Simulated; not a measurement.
**Collinear magnetic orders of CrBr2**

Does CrBr2 prefer parallel or opposed moments?

Main program and level: unnamed code; PBEsol with U = 3.5 eV on Cr d; plane-wave spin-polarised DFT, collinear, default PAW files, self-consistent single point.

Report form: the programs' logs are mostly left out.

## Step 1: The starting structure

Symmetry: C2/m, No. 12, monoclinic system. The conventional cell has a = 7.489 Å, b = 3.662 Å, c = 6.507 Å, α = 90.00°, β = 96.41°, γ = 90.00°. Nearest to Cr lie 6 Br at 2.55 to 3.20 Å. Nearest to Br lie 3 Cr at 2.55 to 3.20 Å. Farther neighbours and most contacts between anions are not listed.

## Step 2: Start 1: ferro +

The density is converged from the given moments; the state reached depends on that start.

All moments start parallel, the simplest order.

Contents of input.yaml:

```yaml
crystal:
  lattice:
    - [3.744669, -1.831055, 0.0]
    - [3.744669, 1.831055, 0.0]
    - [-0.726847, 0.0, 6.465946]
  atoms:
    - { symbol: Cr, position: [0.0, 0.0, 0.0], spin: 3.0 }
    - { symbol: Br, position: [0.645774, 0.645774, 0.233228] }
    - { symbol: Br, position: [0.354226, 0.354226, 0.766772] }
magnetization:
  spin_polarized: true
kpoints:
  mp_grid: { grid: [10, 10, 6] }
hamiltonian:
  xc: pbesol
  hubbard: { sites: [{ species: Cr, l: d, u_eff: 3.5 }] }
scf:
  occupations: { method: fermi_dirac, width: 0.05 }
checkpoint:
  write: ground.run
  compress: false
  write_wavefunctions: false
  write_every: 100000
```

On the command line:

```console
$ dft run input.yaml --threads 4 --pin off --max-ram 8192MiB --backend cpu --events-out ev --progress --plain --runs-dir out
```

It took 7.3 s on 4 threads of Intel Xeon 6975P-C (Granite Rapids), shared host; peak memory 0.84 GiB; 24 s of CPU time.

Site moment by atom:

| atom | site moment (μB) |
| --- | --- |
| Cr1 | 3.59 |
| Br2 | -0.06 |
| Br3 | -0.06 |

The run ends ferromagnetic, with moments up to 3.59 μB.

## Step 3: Run 2 (antiferro q=(1/2,1/2,0) +−)

Wavevectors q are in fractions of the reciprocal vectors of the first cell as typed.

Opposed moments come next; the k mesh has the same density, so that energies compare.

The shells start from the occupation matrices of the lowest run so far, in the hope that the orders share one orbital state.

This order needs a doubled cell of 6 atoms.

Contents of input.yaml:

```yaml
crystal:
  lattice:
    - [7.489338, -3.66211, 0.0]
    - [7.489338, 0.0, 0.0]
    - [-0.726847, 0.0, 6.465946]
  atoms:
    - { symbol: Cr, position: [0.0, 0.0, 0.0], spin: 3.0 }
    - { symbol: Cr, position: [0.5, 0.0, 0.0], spin: -3.0 }
    - { symbol: Br, position: [0.0, 0.645774, 0.233228] }
    - { symbol: Br, position: [0.5, 0.645774, 0.233228] }
    - { symbol: Br, position: [0.0, 0.354226, 0.766772] }
    - { symbol: Br, position: [0.5, 0.354226, 0.766772] }
magnetization:
  spin_polarized: true
kpoints:
  mp_grid: { grid: [5, 10, 6] }
hamiltonian:
  xc: pbesol
  hubbard:
    occupation_matrices:
      a0_more:
        matrix:
          - [0.9936, 0.0012, 0.0, -0.0001, 0.0]
          - [0.0012, 0.9874, 0.0, -0.005, 0.0]
          - [0.0, 0.0, 0.5282, 0.0, 0.2841]
          - [-0.0001, -0.005, 0.0, 0.9903, 0.0]
          - [0.0, 0.0, 0.2841, 0.0, 0.8221]
      a0_less:
        matrix:
          - [0.0329, -0.0059, 0.0, 0.0036, 0.0]
          - [-0.0059, 0.0433, 0.0, 0.0099, 0.0]
          - [0.0, 0.0, 0.1324, 0.0, -0.0637]
          - [0.0036, 0.0099, 0.0, 0.0468, 0.0]
          - [0.0, 0.0, -0.0637, 0.0, 0.0696]
    sites:
      - { site: 0, l: d, u_eff: 3.5, starting_ns: [{ spin: up, occupation_matrix: a0_more }, { spin: down, occupation_matrix: a0_less }] }
      - { site: 1, l: d, u_eff: 3.5, starting_ns: [{ spin: up, occupation_matrix: a0_less }, { spin: down, occupation_matrix: a0_more }] }
scf:
  occupations: { method: fermi_dirac, width: 0.05 }
  lower_state_search: "off"
checkpoint:
  write: ground.run
  compress: false
  write_wavefunctions: false
  write_every: 100000
```

Elapsed: 12 s, on 4 threads; peak memory 1.4 GiB; 45 s of CPU time.

Site moment by atom:

| atom | site moment (μB) |
| --- | --- |
| Cr1 | 3.58 |
| Cr2 | -3.58 |
| Br3 | 0.07 |
| Br4 | -0.07 |
| Br5 | 0.07 |
| Br6 | -0.07 |

The run ends antiferromagnetic, with moments up to 3.58 μB, 1.34 meV an atom below the first run in free energy.

## Step 4: Order 3, typed as antiferro q=(0,1/2,0) +−

To compare like with like, the orbital state of the lowest run so far is carried over.

The cell is doubled to 6 atoms to hold this order.

This run holds the same structure in another cell (a 8.337 → 4.168 Å, b 7.489 → 8.337 Å, α 96.4 → 95.8°, γ 26.1 → 52.1°).

Contents of input.yaml:

```yaml
crystal:
  lattice:
    - [3.744669, -1.831055, 0.0]
    - [7.489338, 3.66211, 0.0]
    - [-0.726847, 0.0, 6.465946]
  atoms:
    - { symbol: Cr, position: [0.0, 0.0, 0.0], spin: 3.0 }
    - { symbol: Cr, position: [0.0, 0.5, 0.0], spin: -3.0 }
    - { symbol: Br, position: [0.645774, 0.322887, 0.233228] }
    - { symbol: Br, position: [0.645774, 0.822887, 0.233228] }
    - { symbol: Br, position: [0.354226, 0.177113, 0.766772] }
    - { symbol: Br, position: [0.354226, 0.677113, 0.766772] }
magnetization:
  spin_polarized: true
kpoints:
  mp_grid: { grid: [10, 5, 6] }
hamiltonian:
  xc: pbesol
  hubbard:
    occupation_matrices:
      a0_more:
        matrix:
          - [0.9937, 0.0011, 0.0, -0.0001, 0.0]
          - [0.0011, 0.9867, 0.0, -0.0053, 0.0]
          - [0.0, 0.0, 0.5297, 0.0, 0.2851]
          - [-0.0001, -0.0053, 0.0, 0.9902, 0.0]
          - [0.0, 0.0, 0.2851, 0.0, 0.8199]
      a0_less:
        matrix:
          - [0.0329, -0.0052, 0.0, 0.0041, 0.0]
          - [-0.0052, 0.0455, 0.0, 0.0106, 0.0]
          - [0.0, 0.0, 0.1331, 0.0, -0.0633]
          - [0.0041, 0.0106, 0.0, 0.0466, 0.0]
          - [0.0, 0.0, -0.0633, 0.0, 0.0697]
    sites:
      - { site: 0, l: d, u_eff: 3.5, starting_ns: [{ spin: up, occupation_matrix: a0_more }, { spin: down, occupation_matrix: a0_less }] }
      - { site: 1, l: d, u_eff: 3.5, starting_ns: [{ spin: up, occupation_matrix: a0_less }, { spin: down, occupation_matrix: a0_more }] }
scf:
  occupations: { method: fermi_dirac, width: 0.05 }
  lower_state_search: "off"
checkpoint:
  write: ground.run
  compress: false
  write_wavefunctions: false
  write_every: 100000
```

Wall time 17 s (4 threads); peak memory 1.7 GiB.

Site moment by atom:

| atom | site moment (μB) |
| --- | --- |
| Cr1 | 3.58 |
| Cr2 | -3.58 |
| Br3 | -0.01 |
| Br4 | 0.01 |
| Br5 | 0.01 |
| Br6 | -0.01 |

The run ends antiferromagnetic, with moments up to 3.58 μB, 0.0933 meV an atom below the first run in free energy.

## Step 5: Start 4: ferro +

The same order again, its shells started from the orbital state of the lowest run.

Contents of input.yaml:

```yaml
crystal:
  lattice:
    - [3.744669, -1.831055, 0.0]
    - [3.744669, 1.831055, 0.0]
    - [-0.726847, 0.0, 6.465946]
  atoms:
    - { symbol: Cr, position: [0.0, 0.0, 0.0], spin: 3.0 }
    - { symbol: Br, position: [0.645774, 0.645774, 0.233228] }
    - { symbol: Br, position: [0.354226, 0.354226, 0.766772] }
magnetization:
  spin_polarized: true
kpoints:
  mp_grid: { grid: [10, 10, 6] }
hamiltonian:
  xc: pbesol
  hubbard:
    occupation_matrices:
      a0_more:
        matrix:
          - [0.9937, 0.0011, 0.0, -0.0001, 0.0]
          - [0.0011, 0.9867, 0.0, -0.0053, 0.0]
          - [0.0, 0.0, 0.5297, 0.0, 0.2851]
          - [-0.0001, -0.0053, 0.0, 0.9902, 0.0]
          - [0.0, 0.0, 0.2851, 0.0, 0.8199]
      a0_less:
        matrix:
          - [0.0329, -0.0052, 0.0, 0.0041, 0.0]
          - [-0.0052, 0.0455, 0.0, 0.0106, 0.0]
          - [0.0, 0.0, 0.1331, 0.0, -0.0633]
          - [0.0041, 0.0106, 0.0, 0.0466, 0.0]
          - [0.0, 0.0, -0.0633, 0.0, 0.0697]
    sites:
      - { site: 0, l: d, u_eff: 3.5, starting_ns: [{ spin: up, occupation_matrix: a0_more }, { spin: down, occupation_matrix: a0_less }] }
scf:
  occupations: { method: fermi_dirac, width: 0.05 }
  lower_state_search: "off"
checkpoint:
  write: ground.run
  compress: false
  write_wavefunctions: false
  write_every: 100000
```

It took 6.2 s on 4 threads; peak memory 0.81 GiB; 23 s of CPU time.

The run ends ferromagnetic, with moments up to 3.59 μB.

It ends on the same state as the earlier run of this order.

## Step 6: Energies of the orders

Lowest of the starts tried; no proof of the ground state. Ranking, by row:

| typed order | final state | order kept | energy over the lowest (meV an atom) | energy (meV a magnetic atom) | largest moment (μB) | net moment (μB a cell) | atoms |
| --- | --- | --- | --- | --- | --- | --- | --- |
| antiferro q=(1/2,1/2,0) +- | antiferromagnetic | yes | 0 | 0 | 3.585 | 0 | 6 |
| antiferro q=(0,1/2,0) +- | antiferromagnetic | yes | 1.243 | 3.728 | 3.577 | 0 | 6 |
| ferro + | ferromagnetic | yes | 1.336 | 4.008 | 3.59 | 4 | 3 |

## Step 7: Check by the couplings

Couplings from a run on the lowest state (constrained moments), the nearest shells, then any above a tenth of the largest J:

| pair | distance (Å) | mean J (meV) | range within the shell (meV) |
| --- | --- | --- | --- |
| Cr–Cr | 3.66 | 0.595 | 0 |
| Cr–Cr | 4.17 | -0.636 | 0 |
| Cr–Cr | 6.51 | 0.00154 | 0 |
| Cr–Cr | 6.65 | -6.1e-4 | 0 |
| Cr–Cr | 7.32 | -0.408 | 0 |
| Cr–Cr | 7.37 | 0.0197 | 0 |
| Cr–Cr | 7.47 | 0.00912 | 0 |
| Cr–Cr | 7.49 | -0.00722 | 0 |

With E = −Σ J e·e over ordered pairs, summed pair by pair out to 11.61 Å, the orders cost (meV a magnetic atom):

| typed order | self-consistent | from the couplings |
| --- | --- | --- |
| antiferro q=(1/2,1/2,0) +- | 0.0 | 0.0 |
| antiferro q=(0,1/2,0) +- | 3.7 | 4.9 |
| ferro + | 4.0 | 5.1 |

## Step 8: Results

```
lowest state found                : antiferromagnetic (typed antiferro q=(1/2,1/2,0) +−)
largest site moment in that state : 3.58 μB
net moment a cell in that state   : 0 μB
next state                        : antiferromagnetic, 3.73 meV a magnetic atom higher
```

Of the runs that finished, the antiferromagnetic state from the start «antiferro q=(1/2,1/2,0) +−» lies lowest, with moments up to 3.58 μB, 3.7 meV a magnetic atom below the next, another antiferromagnetic state. The moments on Cr change by no more than 1 % between the orders, so they keep their size. A coupling run on the lowest state with moments reads a negative rotation (-0.27 meV a cell at q = (0.20, 0.00, -0.50) of its cell, a point of a coarse mesh), so another order, collinear or not, may lie lower; for orders in the ranking the self-consistent energies outweigh this reading. The couplings rank the orders as the self-consistent runs do; the largest miss is 1.20 meV, on an order at 3.73 meV.

**Limits.** Only 3 distinct collinear end states were compared; further patterns, canted and longer-period orders are not in the ranking. The cell is a computed entry of a database, at its computed volume; whether it is the phase that this substance takes at low temperature was not checked, so the results belong to this structure alone. The program's own search for lower states was off in the run that this rests on.

[Logs and program files are shortened in this print: banners, set-up blocks, solver, clock and traceback lines can be left out without a mark of their own.]

[Logs are printed without paths, hosts, clocks, repeated set-up lines and the standing remarks that a program may print on its own settings, such as how far it seeks lower states.]

[Hosts, paths, dates, database ids (printed as entryN), source tags and the programs' standing remarks are cut or masked in the printed files.]

[Where a cell is said to come from a database of computed structures, the database is the Materials Project.]
